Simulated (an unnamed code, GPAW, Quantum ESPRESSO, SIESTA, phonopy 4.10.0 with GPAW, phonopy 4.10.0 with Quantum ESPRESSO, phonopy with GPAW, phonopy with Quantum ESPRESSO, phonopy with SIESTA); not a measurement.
# CaS (Oldhamite): frozen phonons in the unit cell

Is this structure of CaS (Oldhamite) stable at the zone centre, and do the programs agree?

Method: DFT LDA, scalar-relativistic, plane waves, JTH PAW pseudopotentials (first level), in Quantum ESPRESSO 7.5.

This is a report of a sequence of runs, with most program output left out.

The database entry behind the starting cell differs from later determinations by our own check (0.1 to 0.3 % short, probably kX units), so it need not match the best structure at ambient conditions.

## Step 1: Starting point

Symmetry: Fm-3m, No. 225, cubic system. Conventional cell: a = 5.686 Å, b = 5.686 Å, c = 5.686 Å, α = 90.00°, β = 90.00°, γ = 90.00°. Nearest to Ca lie 6 S at 2.84 Å. Nearest to S lie 6 Ca at 2.84 Å. Farther neighbours and most contacts between anions are not listed.

## Step 2: A probe with smearing

A cheap run with smearing and empty bands tells whether the crystal has a gap, which sets the smearing width and the k meshes later on.

This step: DFT LDA, scalar-relativistic, plane waves, PAW; PAW set soft_1 (unnamed code).

input.yaml

```yaml
crystal:
  lattice:
    - [0.0, 2.843, 2.843]
    - [2.843, 0.0, 2.843]
    - [2.843, 2.843, 0.0]
  atoms:
    - { symbol: Ca, position: [0.0, 0.0, 0.0] }
    - { symbol: S, position: [0.5, 0.5, 0.5] }
kpoints:
  mp_grid: { grid: [6, 6, 6] }
hamiltonian:
  xc: lda
  pseudopotentials: { kind: paw, paw: { folder: soft_1 }, xc_functional: pbe }
scf:
  occupations: { method: gaussian, width: 0.1 }
output:
  forces: true
  stress: true
  eigenvalues: true
```

Run with:

```sh
dft run input.yaml --threads 4 --pin off --max-ram 9216MiB --backend cpu --events-out ev --progress --plain --runs-dir out
```

Run time: 0.32 s. Hardware: 4 threads of Arm Neoverse V2, shared host; peak memory 0.25 GiB.

Numbers from this step:

```yaml
pressure: -3.852 GPa
gap_on_the_k_mesh: 2.138 eV
volume_per_atom: 22.98 Å³
```

A gap of 2.1 eV opens on this mesh, so the crystal is taken as an insulator; the start stands at -3.9 GPa.

## Step 3: The level's own cell, Quantum ESPRESSO LDA

A level has its own equilibrium cell, which is sought here; levels that aren't relaxed below take the first one's cell. Plane waves with JTH PAW potentials: the basis doesn't move with the atoms and converges with the cutoff.

This step: DFT LDA, scalar-relativistic, plane waves, JTH PAW pseudopotentials (Quantum ESPRESSO 7.5).

relax.py

```python
import os
import numpy as np
from ase.io import read, write
from ase.calculators.espresso import Espresso, EspressoProfile
from ase.constraints import FixSymmetry
from ase.optimize import BFGS
from ase.filters import FrechetCellFilter

def calculator(label):
    return Espresso(profile=EspressoProfile(command='mpirun -n 4 pw.x -nk 4', pseudo_dir=os.path.abspath('pseudo')), directory=label,
                    pseudopotentials={'Ca': 'Ca.upf', 'S': 'S.upf'}, kpts=(8, 8, 8),
                    input_data=dict(ecutwfc=54.0, ecutrho=270.0, occupations='smearing', smearing='gaussian', degauss=0.002, conv_thr=1e-10,
                                    mixing_beta=0.7, electron_maxstep=200, tprnfor=True, tstress=True))

atoms = read('POSCAR')
atoms.set_constraint(FixSymmetry(atoms, symprec=1e-3))
atoms.calc = calculator('relax')
opt = BFGS(FrechetCellFilter(atoms), trajectory='relax.traj')
if not opt.run(fmax=0.002, steps=80):
    raise RuntimeError('relaxation not converged')
print('cell', atoms.cell.cellpar().round(4), 'volume per atom', round(atoms.get_volume() / len(atoms), 4))
```

POSCAR

```
Ca S 
 1.0000000000000000
     0.0000000000000000    2.8430000000000000    2.8430000000000000
     2.8430000000000000    0.0000000000000000    2.8430000000000000
     2.8430000000000000    2.8430000000000000    0.0000000000000000
 Ca  S  
   1   1
Direct
  0.0000000000000000  0.0000000000000000 -0.0000000000000000
  0.5000000000000000  0.5000000000000000  0.5000000000000000
```

Run with:

```sh
python relax.py
```

Step by step:

```csv
step,energy less that of the first step (eV),volume (Å³)
1,0.0000,45.96
2,-0.0120,45.41
3,-0.0365,42.86
4,-0.0367,43.05
5,-0.0367,43.04
```

```csv
"conventional cell, symmetrised",before,after,change
a (Å),5.686,5.563,-2.2 %
b (Å),5.686,5.563,-2.2 %
c (Å),5.686,5.563,-2.2 %
volume (Å³/atom),22.98,21.52,-6.4 %
```

The relaxed structure:

```
CELL_PARAMETERS angstrom
0.00000 2.78143 2.78143
2.78143 0.00000 2.78143
2.78143 2.78143 0.00000
ATOMIC_POSITIONS crystal
Ca 0.00000 0.00000 0.00000
S 0.50000 0.50000 0.50000
```

Numbers from this step:

| Property | Result |
| --- | --- |
| volume per atom | 21.52 Å³ |

The cutoff is raised for this step, since the stress converges more slowly than the forces and a low one would shrink the cell.

## Step 4: Forces on displaced atoms, Quantum ESPRESSO LDA (own cell)

At the zone centre all cells move alike, so single atoms of the unit cell are moved, by 0.02 Å along the few directions that symmetry leaves unlike.

forces.py

```python
import os
import numpy as np
from ase.io import read, write
from ase.calculators.espresso import Espresso, EspressoProfile
from glob import glob

def calculator(label):
    return Espresso(profile=EspressoProfile(command='mpirun -n 4 pw.x -nk 4', pseudo_dir=os.path.abspath('pseudo')), directory=label,
                    pseudopotentials={'Ca': 'Ca.upf', 'S': 'S.upf'}, kpts=(8, 8, 8),
                    input_data=dict(ecutwfc=40.0, ecutrho=200.0, occupations='smearing', smearing='gaussian', degauss=0.002, conv_thr=1e-10,
                                    mixing_beta=0.7, electron_maxstep=200, tprnfor=True, tstress=False))

forces = []
for name in sorted(glob('POSCAR-*')):
    atoms = read(name, format='vasp')
    atoms.calc = calculator(name.replace('POSCAR', 'disp'))
    forces.append(atoms.get_forces())
    print(name, 'energy', round(atoms.get_potential_energy(), 6), 'eV  largest force', round(float(abs(forces[-1]).max()), 5), 'eV/A', flush=True)
np.save('forces.npy', np.array(forces))
```

POSCAR

```
Ca S 
 1.0000000000000000
     0.0000000000000000    2.7814325000000015    2.7814325000000011
     2.7814325000000006    0.0000000000000000    2.7814325000000011
     2.7814325000000006    2.7814325000000020    0.0000000000000000
 Ca  S  
   1   1
Direct
  0.0000000000000000  0.0000000000000000  0.0000000000000000
  0.5000000000000001  0.4999999999999998  0.5000000000000000
```

displace.py

```python
import phonopy
from phonopy.interface.calculator import read_crystal_structure, write_supercells_with_displacements

cell, info = read_crystal_structure('POSCAR', interface_mode='vasp')
ph = phonopy.Phonopy(cell, supercell_matrix=[1, 1, 1], primitive_matrix='P')
ph.generate_displacements(distance=0.02)
write_supercells_with_displacements('vasp', ph.supercell, ph.supercells_with_displacements)
ph.save('phonopy_disp.yaml')
print(len(ph.supercells_with_displacements), 'displaced supercells of', len(ph.supercell), 'atoms')
```

Run with:

```sh
python displace.py
python forces.py
```

The largest force component is 0.055 eV/Å. The forces are taken at 40 Ry, well under the cutoff of the relaxation, so they carry a larger basis error.

## Step 5: Force constants by phonopy, Quantum ESPRESSO LDA (own cell)

Forces over shifts give the constants, symmetry fills in the rest, and the drift of the forces is removed so that the acoustic modes vanish at Γ.

phonons.py

```python
import numpy as np
import phonopy

ph = phonopy.load('phonopy_disp.yaml', produce_fc=False, is_nac=False)
f = np.load('forces.npy')
ph.forces = f - f.mean(axis=1, keepdims=True)
ph.produce_force_constants()
ph.symmetrize_force_constants()
ph.run_qpoints([[0, 0, 0]])
print('THz', np.round(ph.qpoints.frequencies[0], 3))
ph.set_irreps([0, 0, 0], degeneracy_tolerance=0.05)
ph.show_irreps()
```

Run with:

```sh
python phonons.py
```

Worked out from the results:

```yaml
highest_optical_zone_centre_mode_no_lo_to_term: 243.0 cm⁻¹
lowest_optical_zone_centre_mode: 243.0 cm⁻¹
```

No LO-TO term; unit eigenvectors of the mass-weighted matrix. Modes at Γ, with each element's share of the kinetic energy:

```csv
mode,frequency (cm⁻¹),symmetry,Ca %,S %
1,0.0,T1u,56,44
2,0.0,T1u,56,44
3,0.0,T1u,56,44
4,243.0,T1u,44,56
5,243.0,T1u,44,56
6,243.0,T1u,44,56
```

Displacements in mode 4 (243.0 cm⁻¹), the largest set to 1:
```
Ca1  0.00  0.00 -0.80
S2   0.00  0.00  1.00
```

The lowest optical mode at Γ lies at 243 cm⁻¹.

## Step 6: Relaxing the cell, GPAW LDA

A level has its own equilibrium cell, which is sought here; levels that aren't relaxed below take the first one's cell. Plane waves don't move with the atoms and converge with the cutoff; the PAW setups add fixed atomic parts.

This step: DFT LDA, scalar-relativistic, plane waves, GPAW PAW setups (GPAW 26.7.0).

relax.py

```python
import os
import numpy as np
from ase.io import read, write
from gpaw import GPAW, PW, FermiDirac
from ase.constraints import FixSymmetry
from ase.optimize import BFGS
from ase.filters import FrechetCellFilter

def calculator(label):
    return GPAW(mode=PW(650), xc='LDA', kpts={'size': (8, 8, 8), 'gamma': True}, occupations=FermiDirac(0.01),
                convergence={'forces': 1e-4, 'density': 1e-7}, maxiter=200, txt=label + '.txt')

atoms = read('POSCAR')
atoms.set_constraint(FixSymmetry(atoms, symprec=1e-3))
atoms.calc = calculator('relax')
opt = BFGS(FrechetCellFilter(atoms), trajectory='relax.traj')
if not opt.run(fmax=0.002, steps=80):
    raise RuntimeError('relaxation not converged')
print('cell', atoms.cell.cellpar().round(4), 'volume per atom', round(atoms.get_volume() / len(atoms), 4))
```

POSCAR is that of step 4.

Run with:

```sh
mpirun -n 4 gpaw python relax.py
```

Relaxation path:

```csv
step,energy less that of the first step (eV),volume (Å³)
1,0.0000,43.04
2,-0.0002,43.09
3,-0.0005,43.31
```

```csv
"conventional cell, symmetrised",before,after,change
a (Å),5.563,5.575,+0.2 %
b (Å),5.563,5.575,+0.2 %
c (Å),5.563,5.575,+0.2 %
volume (Å³/atom),21.52,21.66,+0.6 %
```

The relaxed structure:

```xyz
2
Lattice="0.0000 2.7873 2.7873 2.7873 0.0000 2.7873 2.7873 2.7873 0.0000" Properties=species:S:1:pos:R:3 pbc="T T T"
Ca    0.0000    0.0000    0.0000
S     2.7873    2.7873    2.7873
```

Worked out from the results:

* volume per atom: 21.66 Å³

Its volume is 0.6 % above that of the first level. The cutoff is raised for this step, since the stress converges more slowly than the forces and a low one would shrink the cell.

## Step 7: Displaced cells, GPAW LDA (own cell)

forces.py

```python
import os
import numpy as np
from ase.io import read, write
from gpaw import GPAW, PW, FermiDirac
from glob import glob
from ase.parallel import parprint, world

def calculator(label):
    return GPAW(mode=PW(600), xc='LDA', kpts={'size': (8, 8, 8), 'gamma': True}, occupations=FermiDirac(0.01),
                convergence={'forces': 1e-4, 'density': 1e-7}, maxiter=200, txt=label + '.txt')

forces = []
for name in sorted(glob('POSCAR-*')):
    atoms = read(name, format='vasp')
    atoms.calc = calculator(name.replace('POSCAR', 'disp'))
    forces.append(atoms.get_forces())
    parprint(name, 'energy', round(atoms.get_potential_energy(), 6), 'eV  largest force', round(float(abs(forces[-1]).max()), 5), 'eV/A', flush=True)
if world.rank == 0:
    np.save('forces.npy', np.array(forces))
```

POSCAR

```
Ca S 
 1.0000000000000000
     0.0000000000000000    2.7873175000000008    2.7873175000000003
     2.7873175000000003    0.0000000000000000    2.7873175000000003
     2.7873175000000003    2.7873175000000008    0.0000000000000000
 Ca  S  
   1   1
Direct
  0.0000000000000000  0.0000000000000000 -0.0000000000000000
  0.5000000000000000  0.5000000000000000  0.5000000000000000
```

displace.py is that of step 4.

Run with:

```sh
python displace.py
mpirun -n 4 gpaw python forces.py
```

Worked out from the results:

| Property | Result |
| --- | --- |
| net force left over, by displaced cell | 0, 0 eV/Å |

The largest force component is 0.055 eV/Å.

## Step 8: Force constants by phonopy, GPAW LDA (own cell)

phonons.py is that of step 5.

Run with:

```sh
python phonons.py
```

Worked out from the results:

```yaml
highest_optical_zone_centre_mode_no_lo_to_term: 243.1 cm⁻¹
lowest_optical_zone_centre_mode: 243.1 cm⁻¹
```

No LO-TO term; unit eigenvectors of the mass-weighted matrix. The modes at Γ (shares of kinetic energy by element, %):

```csv
mode,frequency (cm⁻¹),symmetry,Ca %,S %
1,0.0,T1u,56,44
2,0.0,T1u,56,44
3,0.0,T1u,56,44
4,243.1,T1u,44,56
5,243.1,T1u,44,56
6,243.1,T1u,44,56
```

The highest optical mode goes from 243.0 cm⁻¹ in the first level to 243.1 cm⁻¹, in a cell 0.6 % larger.

## Step 9: Side by side: Quantum ESPRESSO LDA JTH PAW 40 (own cell) and GPAW LDA 600 (own cell)

Modes are matched by rank at each shared wavevector, so modes of unlike symmetry can be paired where their order differs.

Worked out from the results:

- root-mean-square difference: 0.11 cm⁻¹
- largest difference: 0.11 cm⁻¹

Mode numbers are those of the first run; the acoustic modes at Γ are left out. Frequencies side by side, by row:

```csv
q (reciprocal lattice),mode,Quantum ESPRESSO LDA JTH PAW 40 (own cell) (cm⁻¹),GPAW LDA 600 (own cell) (cm⁻¹)
0 0 0,4,243,243.1
0 0 0,5,243,243.1
0 0 0,6,243,243.1
```

The largest difference on the solved modes is 0.11 cm⁻¹, 0.045 % of the first level's highest frequency.

## Step 10: Relaxing the cell, SIESTA LDA DZP

A level has its own equilibrium cell, which is sought here; levels that aren't relaxed below take the first one's cell. Strictly confined atomic orbitals (DZP) keep the basis small; forces then carry an error of the basis and a ripple from the real-space grid.

This step: DFT LDA, numerical atomic orbitals (DZP), PseudoDojo norm-conserving pseudopotentials converted to PSML (SIESTA 5.4.2).

relax.py

```python
import os
import numpy as np
from ase.io import read, write
from ase.units import Rydberg
from ase.calculators.siesta import Siesta
from ase.calculators.siesta.parameters import Species
from ase.constraints import FixSymmetry
from ase.optimize import BFGS
from ase.filters import FrechetCellFilter

def calculator(label):
    return Siesta(label='siesta', directory=label, command='mpirun -n 4 siesta < PREFIX.fdf > PREFIX.out', xc='PW92', basis_set='DZP',
                  energy_shift=0.005 * Rydberg, mesh_cutoff=800 * Rydberg, spin='non-polarized', pseudo_path=os.path.abspath('pseudo'), symlink_pseudos=True,
                  species=[Species(symbol=e, basis_set='DZP', pseudopotential=e + '.psml') for e in ['Ca', 'S']],
                  fdf_arguments={'kgrid.MonkhorstPack': ['8 0 0 0.0', '0 8 0 0.0', '0 0 8 0.0'], 'SCF.DM.Tolerance': 1e-6, 'MaxSCFIterations': 200, 'SCF.MustConverge': True,
                                 'ElectronicTemperature': '0.01 eV', 'SCF.Mixer.Weight': 0.2, 'SCF.Mixer.History': 8, 'Diag.ParallelOverK': True,
                                 'Grid.CellSampling': ['0.5 0.5 0.0', '0.5 0.0 0.5', '0.0 0.5 0.5']})

atoms = read('POSCAR')
atoms.set_constraint(FixSymmetry(atoms, symprec=1e-3))
atoms.calc = calculator('relax')
opt = BFGS(FrechetCellFilter(atoms), trajectory='relax.traj')
if not opt.run(fmax=0.002, steps=80):
    raise RuntimeError('relaxation not converged')
print('cell', atoms.cell.cellpar().round(4), 'volume per atom', round(atoms.get_volume() / len(atoms), 4))
```

POSCAR

```
Ca S 
 1.0000000000000000
     0.0000000000000000    2.7814325000000015    2.7814325000000011
     2.7814325000000006    0.0000000000000000    2.7814325000000011
     2.7814325000000006    2.7814325000000020    0.0000000000000000
 Ca  S  
   1   1
Direct
  0.0000000000000000  0.0000000000000000  0.0000000000000000
  0.5000000000000001  0.4999999999999998  0.5000000000000000
```

Run with:

```sh
python relax.py
```

(Continued in part 2 of 2.)

[Host names and launcher messages were left out of these logs when they were recorded.]

[Logs are printed without paths, hosts, clocks, repeated set-up lines and the standing remarks that a program may print on its own settings, such as how far it seeks lower states.]

[Hosts, paths, dates, database ids (printed as entryN), source tags and the programs' standing remarks are cut or masked in the printed files.]
